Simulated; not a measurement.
# Sharvin conductance of bcc caesium along (110) and the resistance of a nanometre point contact

When two pieces of metal touch over a spot much smaller than the electron mean free path, the resistance no longer measures scattering. It measures how many electron waves fit through the opening, and experimenters use it to infer the size of contacts too small to see. Caesium, with one s electron per atom, looks like an easy case for free electrons. Its empty d states, however, lie close above the Fermi level and mix into the occupied band, so it is fair to ask whether a spherical Fermi surface still counts the channels correctly.

## From channels to conductance

Take two reservoirs whose potentials differ by a small voltage $U$, with no scattering between them. A state moving along the current with velocity $v_z>0$ carries the current $ev_z$ per unit length. The one-dimensional density of such states, per spin, length and energy, is $1/(hv_z)$. The velocity cancels, and the energy window $eU$ gives

$$I=e v_z\,\frac{1}{h v_z}\,eU=\frac{e^2}{h}\,U$$

for each open channel and spin.

A cross-section $A$ holds one transverse wavevector per area $(2\pi)^2/A$ of reciprocal space. If $S_\perp$ is the area of the right-moving half of the Fermi surface projected along the current, the number of channels per spin is $M=AS_\perp/(2\pi)^2$. Now comes the free-electron approximation: the Fermi surface is a sphere with $n=k_F^3/3\pi^2$, and its projection is a disc, $S_\perp=\pi k_F^2$. Hence

$$M=\frac{Ak_F^2}{4\pi},\qquad \frac{G}{A}=G_0\,\frac{k_F^2}{4\pi},\qquad G_0=\frac{2e^2}{h}.$$

For a circular orifice of radius $a$, much smaller than the mean free path $\lambda$ and much wider than the electron wavelength, every channel that meets the opening is transmitted:

$$R_S=\frac{1}{(G/A)\,\pi a^2}.$$

## Numbers for caesium

The cell is the cubic one with two atoms, and $A$ is the smallest repeating area of the (110) plane in the same lattice. The starting structure came from the Crystallography Open Database.

| quantity | symbol | value | unit | origin |
| --- | --- | --- | --- | --- |
| valence (s and p) electrons in the cell | $Z$ | 2 | – | from the groups of the elements |
| cell volume | $V$ | 223.3 | Å³ | from the cell |
| cross-section of the cell normal to the current | $A$ | 26.03 | Å² | computed [1] |
| radius of the contact | $a$ | 1 | nm | chosen condition |
| largest error estimate of the full conductance (mostly its k mesh) | $\delta_G$ | 4.8 | % | computed [1] |

[1] Computed: unnamed code, plane-wave DFT, PBEsol, PAW files; ballistic transport by layer matching (Landauer), zero bias.

Constants: $G_0$ = 7.7481×10⁻⁵ S.

The electron density is

$$n=\frac{Z}{V}=\frac{2}{223.3\ \text{Å}^3}=0.008957\ \text{Å}^{-3},$$

and the Fermi wavevector follows as

$$k_F=(3\pi^2 n)^{1/3}=(3\pi^2\times0.008957)^{1/3}\ \text{Å}^{-1}=0.6425\ \text{Å}^{-1}.$$

The number of channels per spin in the cross-section of the cell is

$$M=\frac{26.03\times0.6425^2}{4\pi}=0.8551.$$

This is an average over transverse wavevectors. Being below one, it shows that some of them have no open channel at all.

With $1\ \text{Å}^{-2}=10^{20}\ \text{m}^{-2}$, the conductance per area is

$$\frac{G}{A}=7.7481\times10^{-5}\ \text{S}\times\frac{0.6425^2}{4\pi}\times10^{20}\ \text{m}^{-2}=0.2545\times10^{15}\ \text{S/m}^2.$$

A contact of radius 1 nm then has

$$R_S=\frac{1}{0.2545\times10^{15}\times\pi\times(1\times10^{-9})^2}\ \Omega=1250\ \Omega.$$

Since $G/A\propto V^{-2/3}$, an error of 3 % in the volume moves the conductance by only 2 %. The radius matters far more: $R_S\propto a^{-2}$, so a radius uncertain by 10 % leaves the resistance uncertain by about 20 %.

## Is the contact ballistic, and is it wide?

The first condition concerns the mean free path. The bulk conductivity of free electrons is $\sigma=ne^2\lambda/\hbar k_F$. Inserting $n=k_F^3/3\pi^2$ gives $\sigma=\tfrac43(G/A)\lambda$, or

$$\rho\lambda=\frac{3}{4\,(G/A)}=\frac{0.75}{0.2545\times10^{15}}\ \Omega\,\text{m}^2=29.5\times10^{-16}\ \Omega\,\text{m}^2.$$

Dividing this by the measured resistivity of a sample gives its mean free path. In the opposite, diffusive limit the contact has Maxwell's resistance $\rho/2a$, and Wexler's interpolation essentially adds the two. Their ratio is

$$\frac{\rho/2a}{R_S}=\frac{3\pi}{8}\,\frac{a}{\lambda},$$

so a mean free path of ten radii adds roughly a tenth to $R_S$.

The second condition is the harder one here. The Fermi wavelength $2\pi/k_F$ is about 1 nm, as large as the radius, and the orifice passes only about ten channels per spin. The size of the correction can be argued from a square channel of side $L$ with impenetrable walls. Its transverse wavevectors are $(\pi/L)(p,q)$ with $p,q=1,2,\dots$ The quarter disc of radius $k_F$ contains $k_F^2L^2/4\pi$ cells of this grid, which is the Sharvin count. The missing points at $p=0$ and $q=0$ remove half a cell's width along each axis, together $k_FL/\pi$ channels, a fraction $4/(k_FL)$ of the total.

For a square with the area of our orifice, this loss is roughly a third. Real walls are softer, and channels open in whole numbers, so the fraction is only a guide. It suggests that 1250 Ω is too low by some tens of per cent. The loss falls as $1/a$, and at a radius of 10 nm it is a few per cent, provided the mean free path is still much longer than that.

## Against the computed band structure

The reference is a density-functional calculation with the PBEsol functional, in which ballistic transport through the perfect crystal is found by matching layers at zero bias. It counts the open channels of the computed bands, averaged over the transverse zone and over the thermal window of 300 K.

| quantity | model | reference value | unit | model less reference |
| --- | --- | --- | --- | --- |
| ballistic conductance per area | 0.2545 | 0.251 (a) | 10¹⁵ S/m² | +0.0035 (+1.4 %) |

(a) Full calculation, as in [1].

The free-electron value is higher by 1.4 %, while the reference has an estimated error of up to 4.8 %, mostly from its k mesh. The two agree, and the difference has no meaning that could be traced to a cause. For the (110) face, the sphere is a good count of the channels.

This agreement says less about the d states than it may seem to. Their mixing changes the electron velocities, but velocity has cancelled from the conductance. What remains is the outline of the Fermi surface seen along the current, and the electron count fixes the volume inside that surface, so a bulge in one direction must be paid for by a dip in another. The full calculation does have such a bulge: along [110] its Fermi surface reaches roughly a tenth farther out than the sphere, almost to the zone face. The distortion could still show in the conductance of another face, where the crystal's value may differ while the sphere's stays the same. The comparison also concerns an extended crystal, so it supports the conductance per area and leaves the finite-width correction to the 1 nm contact untested.

Cost of the run (SCF and transmission, PBEsol, Cs, 2 atoms, k-mesh 8×8×5, cutoff 420 eV): 6.5 min of wall time on 2 threads of Intel Xeon 6975P-C (Granite Rapids), shared host.
